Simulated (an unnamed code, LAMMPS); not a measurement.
## How settings change the result for aqueous Zn2+ and SO4 2-, 3.4 mol of salt per kg of water at 330 K (165 atoms)

Aim: see how far forces, energy, pressure and gap of aqueous Zn2+ and SO4 2-, 3.4 mol of salt per kg of water at 330 K (165 atoms) move when the settings change, and what each change costs. A setting counts as converged where the r.m.s. difference of forces stays under 1 % of the r.m.s. force.

Calculated with the unnamed code; Kohn-Sham DFT, PBE+D4, PAW (set soft_2), plane waves.

This is a report of a sequence of runs, with most program output left out.

### 1. Starting point

The cell holds 165 atoms: 61 O, 3 S, 98 H and 3 Zn. Its edges and angles: a = 11.346 Å, b = 11.346 Å, c = 11.346 Å, α = 90.0°, β = 90.0°, γ = 90.0°. 49 H2O, 3 Zn2+, 3 SO4 2- placed at random, at 1.55 g/cm³; overlaps pushed apart, then 10 ps at 420 K with divalent ions of Li, Roberts, Chakravorty and Merz (J. Chem. Theory Comput. 9, 2733 (2013)); MMFF94 bonds, angles, torsions, charges and radii (Halgren, J. Comput. Chem. 17, 490 (1996)) in harmonic and 12-6 forms; SPC/E water (Berendsen, Grigera and Straatsma, J. Phys. Chem. 91, 6269 (1987)). Snapshot after 20 ps at 330 K and fixed volume.

What the set-up can't give: The network of contacts between molecules at the start is that of the classical potential that made the cell, and needn't be the one that DFT or experiment would give. The density was typed from a rule of thumb and may lie off the real one at this temperature. Only the Γ point is sampled in the main run, in a cell whose shortest periodic width is 11 Å.

### 2. How the cell was made

A classical potential makes the cell.

This step: classical MD, divalent ions of Li, Roberts, Chakravorty and Merz (J. Chem. Theory Comput. 9, 2733 (2013)); MMFF94 bonds, angles, torsions, charges and radii (Halgren, J. Comput. Chem. 17, 490 (1996)) in harmonic and 12-6 forms; SPC/E water (Berendsen, Grigera and Straatsma, J. Phys. Chem. 91, 6269 (1987)) (LAMMPS 22 Jul 2025 - Update 4).

in.lmp reads:

```
# aqueous Zn2+ and SO4 2-, 3.4 mol of salt per kg of water
units real
atom_style full
boundary p p p
bond_style harmonic
angle_style harmonic
dihedral_style opls
improper_style harmonic
special_bonds lj 0 0 0.5 coul 0 0 0.75
read_data data.lmp
neigh_modify delay 0 every 1 check yes one 4000
comm_modify cutoff 12.0
timestep 0.5
thermo_style custom step time temp pe press density
thermo_modify norm yes
# push overlapping molecules apart
pair_style soft 2.6
pair_coeff * * 0.0
variable a equal ramp(1,60)
fix ad all adapt 1 pair soft a * * v_a
velocity all create 420 784451 mom yes dist gaussian
fix lim all nve/limit 0.03
fix lan all langevin 420 420 50 784452 zero yes
thermo 1000
run 3000 post no
unfix ad
pair_style lj/cut/coul/long 9.0
pair_modify mix arithmetic tail yes
pair_coeff 1 1 0.0763 3.0960   # O
pair_coeff 2 2 0.2681 3.4180   # S
pair_coeff 3 3 0.1553 3.1660   # O
pair_coeff 4 4 0.0000 1.0000   # H
pair_coeff 5 5 0.0035 2.2736   # Zn
kspace_style pppm 1.0e-4
# [... 18 lines left out ...]
compute msd all msd com yes
thermo 5000
fix md all nvt temp 330 330 100
run 20000 post no
print "== T330: mean square displacement over the hold $(c_msd[4]:%.2f) A^2"
unfix md
uncompute msd
write_dump all custom T330.dump id type xs ys zs modify sort id
```

Run with:

```sh
$ lmp -in in.lmp -log none -nocite
```

The input also reads data.lmp (atoms, bonds and types; not printed here).

### 3. Plane-wave single point

This run is the reference for what follows, at a cutoff of 420 eV.

input.yaml reads:

```yaml
crystal:
  lattice:
    - [11.34645, 0.0, 0.0]
    - [0.0, 11.34645, 0.0]
    - [0.0, 0.0, 11.34645]
  atoms:
    - { symbol: O, position: [0.38125, 0.62626, 0.77161] }
    - { symbol: S, position: [0.462, 0.61801, 0.67756] }
    - { symbol: O, position: [0.57897, 0.58138, 0.71643] }
    - { symbol: O, position: [0.47904, 0.7364, 0.62861] }
    - { symbol: O, position: [0.41952, 0.53824, 0.58837] }
    - { symbol: O, position: [0.91025, 0.39457, 0.14451] }
    - { symbol: S, position: [0.87589, 0.28088, 0.18837] }
    - { symbol: O, position: [0.88983, 0.19018, 0.09911] }
    - { symbol: O, position: [0.75411, 0.27849, 0.22041] }
    - { symbol: O, position: [0.94339, 0.25326, 0.29096] }
    - { symbol: O, position: [0.27703, 0.83801, 0.30852] }
    - { symbol: S, position: [0.31415, 0.73125, 0.25172] }
    - { symbol: O, position: [0.29585, 0.74402, 0.12818] }
    - { symbol: O, position: [0.24396, 0.63965, 0.30803] }
    - { symbol: O, position: [0.43875, 0.70887, 0.27031] }
    - { symbol: O, position: [0.70012, 0.33093, 0.44847] }
    - { symbol: H, position: [0.63935, 0.39106, 0.42706] }
    - { symbol: H, position: [0.73224, 0.29421, 0.37507] }
    - { symbol: O, position: [0.43402, 0.43378, 0.18219] }
    - { symbol: H, position: [0.42493, 0.40432, 0.09963] }
    - { symbol: H, position: [0.41803, 0.52042, 0.1844] }
    - { symbol: O, position: [0.94171, 0.29616, 0.66315] }
    - { symbol: H, position: [0.896, 0.25658, 0.72728] }
    - { symbol: H, position: [0.0006, 0.23966, 0.62989] }
    - { symbol: O, position: [0.68253, 0.69, 0.89936] }
    - { symbol: H, position: [0.72094, 0.73124, 0.96712] }
    - { symbol: H, position: [0.59504, 0.69148, 0.90984] }
    - { symbol: O, position: [0.33956, 0.48282, 0.93837] }
    - { symbol: H, position: [0.26883, 0.4389, 0.90949] }
    - { symbol: H, position: [0.36883, 0.53642, 0.87482] }
    - { symbol: O, position: [0.73214, 0.0333, 0.88311] }
    - { symbol: H, position: [0.81791, 0.05314, 0.87884] }
    [... 127 atom lines left out ...]
    - { symbol: O, position: [0.46918, 0.18987, 0.51915] }
    - { symbol: H, position: [0.51239, 0.24359, 0.46424] }
    - { symbol: H, position: [0.52514, 0.13021, 0.55196] }
    - { symbol: Zn, position: [0.13122, 0.55658, 0.36494] }
    - { symbol: Zn, position: [0.54174, 0.04877, 0.19061] }
    - { symbol: Zn, position: [0.72429, 0.59855, 0.75674] }
kpoints:
  mp_grid: { grid: [1, 1, 1] }
hamiltonian:
  xc: pbe
  dispersion: d4
scf:
  occupations: { method: gaussian, width: 0.025 }
output:
  forces: true
  stress: true
  populations: intrinsic
  dos:
    method: { smearing: { sigma: 0.15 } }
    de: 0.1
    projected: { site_lists: { H: [H], O: [O], S: [S], Zn: [Zn] } }
  eigenvalues: true
  write_density: true
  write_potential: true
  volumetric_format: npy
  elf: true
```

Run with:

```sh
$ dft run input.yaml --threads 4 --pin off --max-ram 8192MiB --backend cpu --events-out ev --progress --plain --runs-dir out
```

Run time: 33 s. Hardware: 4 threads of Arm Neoverse V2, shared host; peak memory 2 GiB; 2.1 min of CPU time.

The program notes that the exchange-correlation potential is rough where the density is thin.

The run gave:

```yaml
free_energy: -48847.9685 eV
free_energy_per_atom: -296.0483 eV/atom
scf_cycles: 9
pressure: 4.217 GPa
r_m_s_force_component: 0.9566 eV/Å
longest_force: 5.111 eV/Å
fermi_energy: 1.861 eV
spacing_of_highest_filled_and_lowest_empty_level: 3.842 eV
```

The r.m.s. force component of 0.96 eV/Å and the pressure of 4.2 GPa set the scale for the differences below.

### 4. Support functions low

The cell is solved in localised support functions.

This step: Kohn-Sham DFT, PBE+D4, PAW (set soft_2), localised support functions (low) (unnamed code).

input.yaml, the sections that differ from step 3:

```yaml
scf:
  occupations: { method: gaussian, width: 0.025 }
  eigensolver: { kind: { support_functions: { accuracy: low } } }
  max_iter: 150
output:
  forces: true
  stress: true
  populations: true
  dos:
    method: { smearing: { sigma: 0.1 } }
    de: 0.1
    projected: { site_lists: { H: [H], O: [O], S: [S], Zn: [Zn] } }
  eigenvalues: true
# crystal, kpoints, hamiltonian: as in step 3
```

It took 3.8 min on 4 threads; peak memory 3.8 GiB; 15 min of CPU time.

The program notes that the band table was not solved further than the SCF left it and it switched symmetry off.

Keys that differ from the reference: support_functions.accuracy = "low" and scf.max_iter = 150.

Forces differ from the reference by 12 meV/Å r.m.s., 1.3 % of their size, over a tolerance of 1 %; the energy by -6.2 meV/atom and the pressure by -0.091 GPa. It took 3.8 min and 16 cycles; the reference's time can't be set against it, since the two runs asked for unlike analyses.

### 5. K-mesh 2×2×2

Large cells are often run on few k-points; this run checks whether the reference had enough.

This step: Kohn-Sham DFT, PBE+D4, PAW (set soft_2), plane waves (unnamed code).

input.yaml, the sections that differ from step 4:

```yaml
kpoints:
  mp_grid: { grid: [2, 2, 2] }
scf:
  occupations: { method: gaussian, width: 0.025 }
output:
  forces: true
  stress: true
  populations: true
  dos:
    method: { smearing: { sigma: 0.15 } }
    de: 0.1
    projected: { site_lists: { H: [H], O: [O], S: [S], Zn: [Zn] } }
  eigenvalues: true
# crystal, hamiltonian: as in step 4
```

It took 4.2 min on 4 threads; peak memory 6.1 GiB.

The program notes that it cut back its work space to fit the memory limit.

Forces differ from the reference by 1.5 meV/Å r.m.s., 0.15 % of their size, well within a tolerance of 1 %; the energy by -0.29 meV/atom. It took 4.2 min and 9 cycles; the reference's time can't be set against it, since the two runs asked for unlike analyses.

### 6. Accuracy high

The program's preset is set to high. The cutoff stays at 420 eV, so this doesn't test the plane-wave basis.

Changes to input.yaml since step 5:

```diff
@@ -8,3 +8,3 @@
 kpoints:
-  mp_grid: { grid: [2, 2, 2] }
+  mp_grid: { grid: [1, 1, 1] }
 hamiltonian:
@@ -23 +23,2 @@
   eigenvalues: true
+accuracy: high
```

Run time: 36 s. Hardware: 4 threads; peak memory 2.2 GiB; 2.3 min of CPU time.

Forces differ from the reference by 0.012 meV/Å r.m.s., 0.0013 % of their size, well within a tolerance of 1 %.

### 7. Functional BLYP+D4

BLYP pairs Becke exchange with LYP correlation, a common choice for molecules and liquids; it tends to underbind solids.

This step: Kohn-Sham DFT, BLYP+D4, PAW (set soft_2), plane waves (unnamed code).

input.yaml, the sections that differ from step 6:

```yaml
hamiltonian:
  xc: blyp
  dispersion: d4
output:
  forces: true
  stress: true
  populations: true
  dos:
    method: { smearing: { sigma: 0.08 } }
    de: 0.1
    projected: { site_lists: { H: [H], O: [O], S: [S], Zn: [Zn] } }
  eigenvalues: true
# crystal, kpoints, scf: as in step 6
# accuracy: removed
```

Wall time 11 min (4 threads); peak memory 2.3 GiB.

Residual by cycle:

cycle, log10 residual and a bar from the least value:
```
        1        3.0 #############################
        4        3.3 ##############################
        7        2.2 #########################
       11        3.1 #############################
       14        3.0 #############################
       17        3.0 #############################
       20        3.1 #############################
       23        2.9 ############################
       26        2.9 ############################
       30        2.6 ###########################
       33        3.1 #############################
       36       -3.5
```

The run was cut off at its time limit.

After 36 cycles the residual stands at 3.2e-4.

The program's message: “Error: SIGTERM received: cancelled by the caller after 36 completed SCF iterations”

The session had allowed this step about 11 min.

### 8. Spin polarised

Spin is switched on, but no starting moments are typed.

This step: Kohn-Sham DFT, PBE+D4, PAW (set soft_2), plane waves (unnamed code).

input.yaml, the sections that differ from step 7:

```yaml
hamiltonian:
  xc: pbe
  dispersion: d4
scf:
  occupations: { method: gaussian, width: 0.025 }
  lower_state_search: "off"
output:
  forces: true
  stress: true
  populations: true
  dos:
    method: { smearing: { sigma: 0.1 } }
    de: 0.1
    projected: { site_lists: { H: [H], O: [O], S: [S], Zn: [Zn] } }
  eigenvalues: true
magnetization:
  spin_polarized: true
# crystal, kpoints: as in step 7
```

Run time: 39 s. Hardware: 4 threads; peak memory 2.3 GiB.

The program notes that spin was on with no starting moments.

Keys that differ from the reference: magnetization.spin_polarized = true and scf.lower_state_search = "off".

Forces differ from the reference by 0.012 meV/Å r.m.s., 0.0013 % of their size. The run ended on the unpolarised solution; from a start without moments that doesn't show that none is preferred.

Read from the output:

| Property | Result |
| --- | --- |
| free energy | -48847.9685 eV |
| free energy per atom | -296.0483 eV/atom |
| SCF cycles | 13 |
| pressure | 4.217 GPa |
| r.m.s. force component | 0.9566 eV/Å |
| longest force | 5.111 eV/Å |
| Fermi energy | 1.861 eV |
| gap (highest filled to lowest empty level) | 3.842 eV |
| spilling of the projection | 0.01185 |

Length of the force by element and coordination:

| element | coordination | atoms | mean length of the force (eV/Å) | spread | least | most |
| --- | --- | --- | --- | --- | --- | --- |
| H | all | 98 | 1.02 | 0.306 | 0.275 | 1.64 |
| O | all | 61 | 1.68 | 1.23 | 0.253 | 5.11 |
| O | 1 | 10 | 3.04 | 0.849 | 1.78 | 4.25 |
| O | 2 | 35 | 0.988 | 1.04 | 0.253 | 5.11 |
| O | 3 | 16 | 2.35 | 0.504 | 1.64 | 3.55 |
| S | all | 3 | 3.53 | 0.974 | 2.38 | 4.76 |
| Zn | all | 3 | 3.06 | 1.76 | 0.573 | 4.33 |

Löwdin charges by element and coordination (they lack the spilled electrons, 0.037 e an atom on average):

| element | coordination | atoms | mean charge (e) | spread | least | most |
| --- | --- | --- | --- | --- | --- | --- |
| H | all | 98 | 0.384 | 0.0121 | 0.356 | 0.409 |
| O | all | 61 | -0.720 | 0.0405 | -0.871 | -0.669 |
| O | 1 | 10 | -0.744 | 0.0212 | -0.788 | -0.713 |
| O | 2 | 35 | -0.703 | 0.0437 | -0.871 | -0.669 |
| O | 3 | 16 | -0.744 | 0.0161 | -0.771 | -0.719 |
| S | all | 3 | 2.58 | 0.0066 | 2.58 | 2.59 |
| Zn | all | 3 | 1.57 | 0.0121 | 1.55 | 1.58 |

States in the cell by windows of 1 eV, zero at the Fermi level; the larger projections on atomic orbitals stand beside the total:

| from (eV) | to (eV) | total up | total down | O p | H s | Zn d | O s |
| --- | --- | --- | --- | --- | --- | --- | --- |
| -18 | -14 | 0.0 | 0.0 | 0.0 | 0.0 | 0.0 | 0.0 |
| -14 | -13 | 1.0 | 1.0 | 0.9 | 0.2 | 0.0 | 0.6 |
| -13 | -12 | 2.0 | 2.0 | 1.9 | 0.4 | 0.1 | 1.2 |
| -12 | -11 | 2.0 | 2.0 | 2.6 | 0.5 | 0.1 | 0.3 |
| -11 | -10 | 11.3 | 11.3 | 14.8 | 5.1 | 0.1 | 1.0 |
| -10 | -9 | 27.7 | 27.7 | 38.3 | 14.9 | 0.4 | 0.8 |
| -9 | -8 | 19.6 | 19.6 | 27.4 | 7.7 | 0.6 | 1.7 |
| -8 | -7 | 9.7 | 9.7 | 13.2 | 1.3 | 3.3 | 1.0 |
| -7 | -6 | 21.3 | 21.3 | 33.6 | 2.6 | 2.8 | 2.7 |
| -6 | -5 | 25.9 | 25.9 | 37.3 | 1.9 | 9.0 | 2.6 |
| -5 | -4 | 18.5 | 18.5 | 30.8 | 0.8 | 3.4 | 1.4 |
| -4 | -3 | 40.5 | 40.5 | 75.2 | 0.5 | 4.0 | 0.6 |
| -3 | -2 | 17.3 | 17.3 | 28.3 | 0.3 | 4.9 | 0.7 |
| -2 | -1 | 1.1 | 1.1 | 1.1 | 0.0 | 0.9 | 0.1 |
| -1 | 1 | 0.0 | 0.0 | 0.0 | 0.0 | 0.0 | 0.0 |
| 1 | 2 | 0.9 | 0.9 | 0.1 | 1.1 | 0.0 | 0.4 |
| 2 | 3 | 0.1 | 0.1 | 0.0 | 0.2 | 0.0 | 0.1 |
| 3 | 4 | 6.0 | 6.0 | 1.2 | 6.9 | 0.0 | 2.1 |
| 4 | 5 | 9.6 | 9.6 | 2.1 | 9.9 | 0.0 | 2.6 |

Between -26 and -18 eV lie 116 more states.

The levels nearest the highest filled one (over half full), pooled over k-points and spins:

| level less the highest filled one (eV) | occupation |
| --- | --- |
| -0.194 | 1 |
| -0.194 | 1 |
| -0.153 | 1 |
| -0.153 | 1 |
| 0 | 1 |
| 0 | 1 |
| 3.84 | 0 |
| 3.84 | 0 |
| 5.11 | 0 |
| 5.11 | 0 |
| 5.27 | 0 |
| 5.27 | 0 |

### 9. Cutoff 300 eV

The basis is cut, and this run measures the price in accuracy. It goes from 420 to 300 eV.

input.yaml, the sections that differ from step 8:

```yaml
scf:
  occupations: { method: gaussian, width: 0.025 }
output:
  forces: true
  stress: true
  populations: intrinsic
  dos:
    method: { smearing: { sigma: 0.1 } }
    de: 0.1
    projected: { site_lists: { H: [H], O: [O], S: [S], Zn: [Zn] } }
  eigenvalues: true
basis:
  ecutwfc: "300 eV"
# crystal, kpoints, hamiltonian: as in step 8
# magnetization: removed
```

The job ended after 23 s (4 threads; peak memory 1.4 GiB; 88 s of CPU time).

The program notes that the cutoff lies under the one recommended for these potentials.

Forces differ from the reference by 61 meV/Å r.m.s., 6.4 % of their size, far over a tolerance of 1 %; the energy by +203 meV/atom, the pressure by -0.17 GPa and the gap by +0.018 eV. The setting is coarser than the default on purpose.

### 10. With basis.ecutrho_ratio = 9

Changed here: basis.ecutrho_ratio = 9.

Changes to input.yaml since step 9:

```diff
@@ -17,5 +17,5 @@
   stress: true
-  populations: intrinsic
+  populations: true
   dos:
-    method: { smearing: { sigma: 0.1 } }
+    method: { smearing: { sigma: 0.15 } }
     de: 0.1
@@ -24,2 +24,2 @@
 basis:
-  ecutwfc: "300 eV"
+  ecutrho_ratio: 9
```

Run time: 35 s. Hardware: 4 threads; peak memory 3.1 GiB; 2.3 min of CPU time.

Forces differ from the reference by 0.004 meV/Å r.m.s., 4.0e-4 % of their size, well within a tolerance of 1 %.

Runs without a result: functional BLYP+D4 (cut at the time limit).

### 11. The ladder side by side

Differences are against the plane-wave reference (Kohn-Sham DFT, PBE+D4, PAW (set soft_2), plane waves), whose r.m.s. force component is 0.957 eV/Å. Energies are set beside the reference only for runs with its functional, potentials and electron count. The program adds a Pulay correction for the finite basis to its stress, so pressure follows the cutoff otherwise than in a code without one. Times are for 4 threads of Arm Neoverse V2, shared host. The reference's time includes ELF and grids, which some other runs skip.

| run | Δ force, r.m.s. (meV/Å) | share of r.m.s. force (%) | Δ energy (meV/atom) | Δ pressure (GPa) | Δ gap (eV) | cycles | time | host memory (GiB) |
| --- | --- | --- | --- | --- | --- | --- | --- | --- |
| reference | - | - | - | - | - | 9 | 33 s | 2.0 |
| support functions low | 12.0 | 1.26 | -6.25 | -0.0907 | -0.0017 | 16 | 3.8 min | 3.8 |
| k-mesh 2×2×2 | 1.47 | 0.154 | -0.286 | -0.0021 | -4.0e-4 | 9 | 4.2 min | 6.1 |
| accuracy high | 0.012 | 0.0013 | 0 | 0 | 0 | 12 | 36 s | 2.2 |
| spin polarised § | 0.012 | 0.0013 | 0 | -1.0e-4 | 1.0e-4 | 13 | 39 s | 2.3 |
| cutoff 300 eV | 60.8 | 6.36 | 203 | -0.167 | 0.0182 | 10 | 23 s | 1.4 |
| basis.ecutrho_ratio = 9 | 0.004 | 4.0e-4 | -0.0019 | 0 | 0 | 9 | 35 s | 3.1 |

§ No starting moments were typed, so this run doesn't test for magnetism.

(Part 1 of 2 ends here.)

[Logs are printed without paths, hosts, clocks, repeated set-up lines and the standing remarks that a program may print on its own settings, such as how far it seeks lower states.]

[Hosts, paths, dates, database ids (printed as entryN), source tags and the programs' standing remarks are cut or masked in the printed files.]

[The MMFF94 radii named for the starting cell were scaled by 0.96; in molecules described by MMFF94, hydrogen bound to N, O or S took a small fixed 12-6 site in their place.]
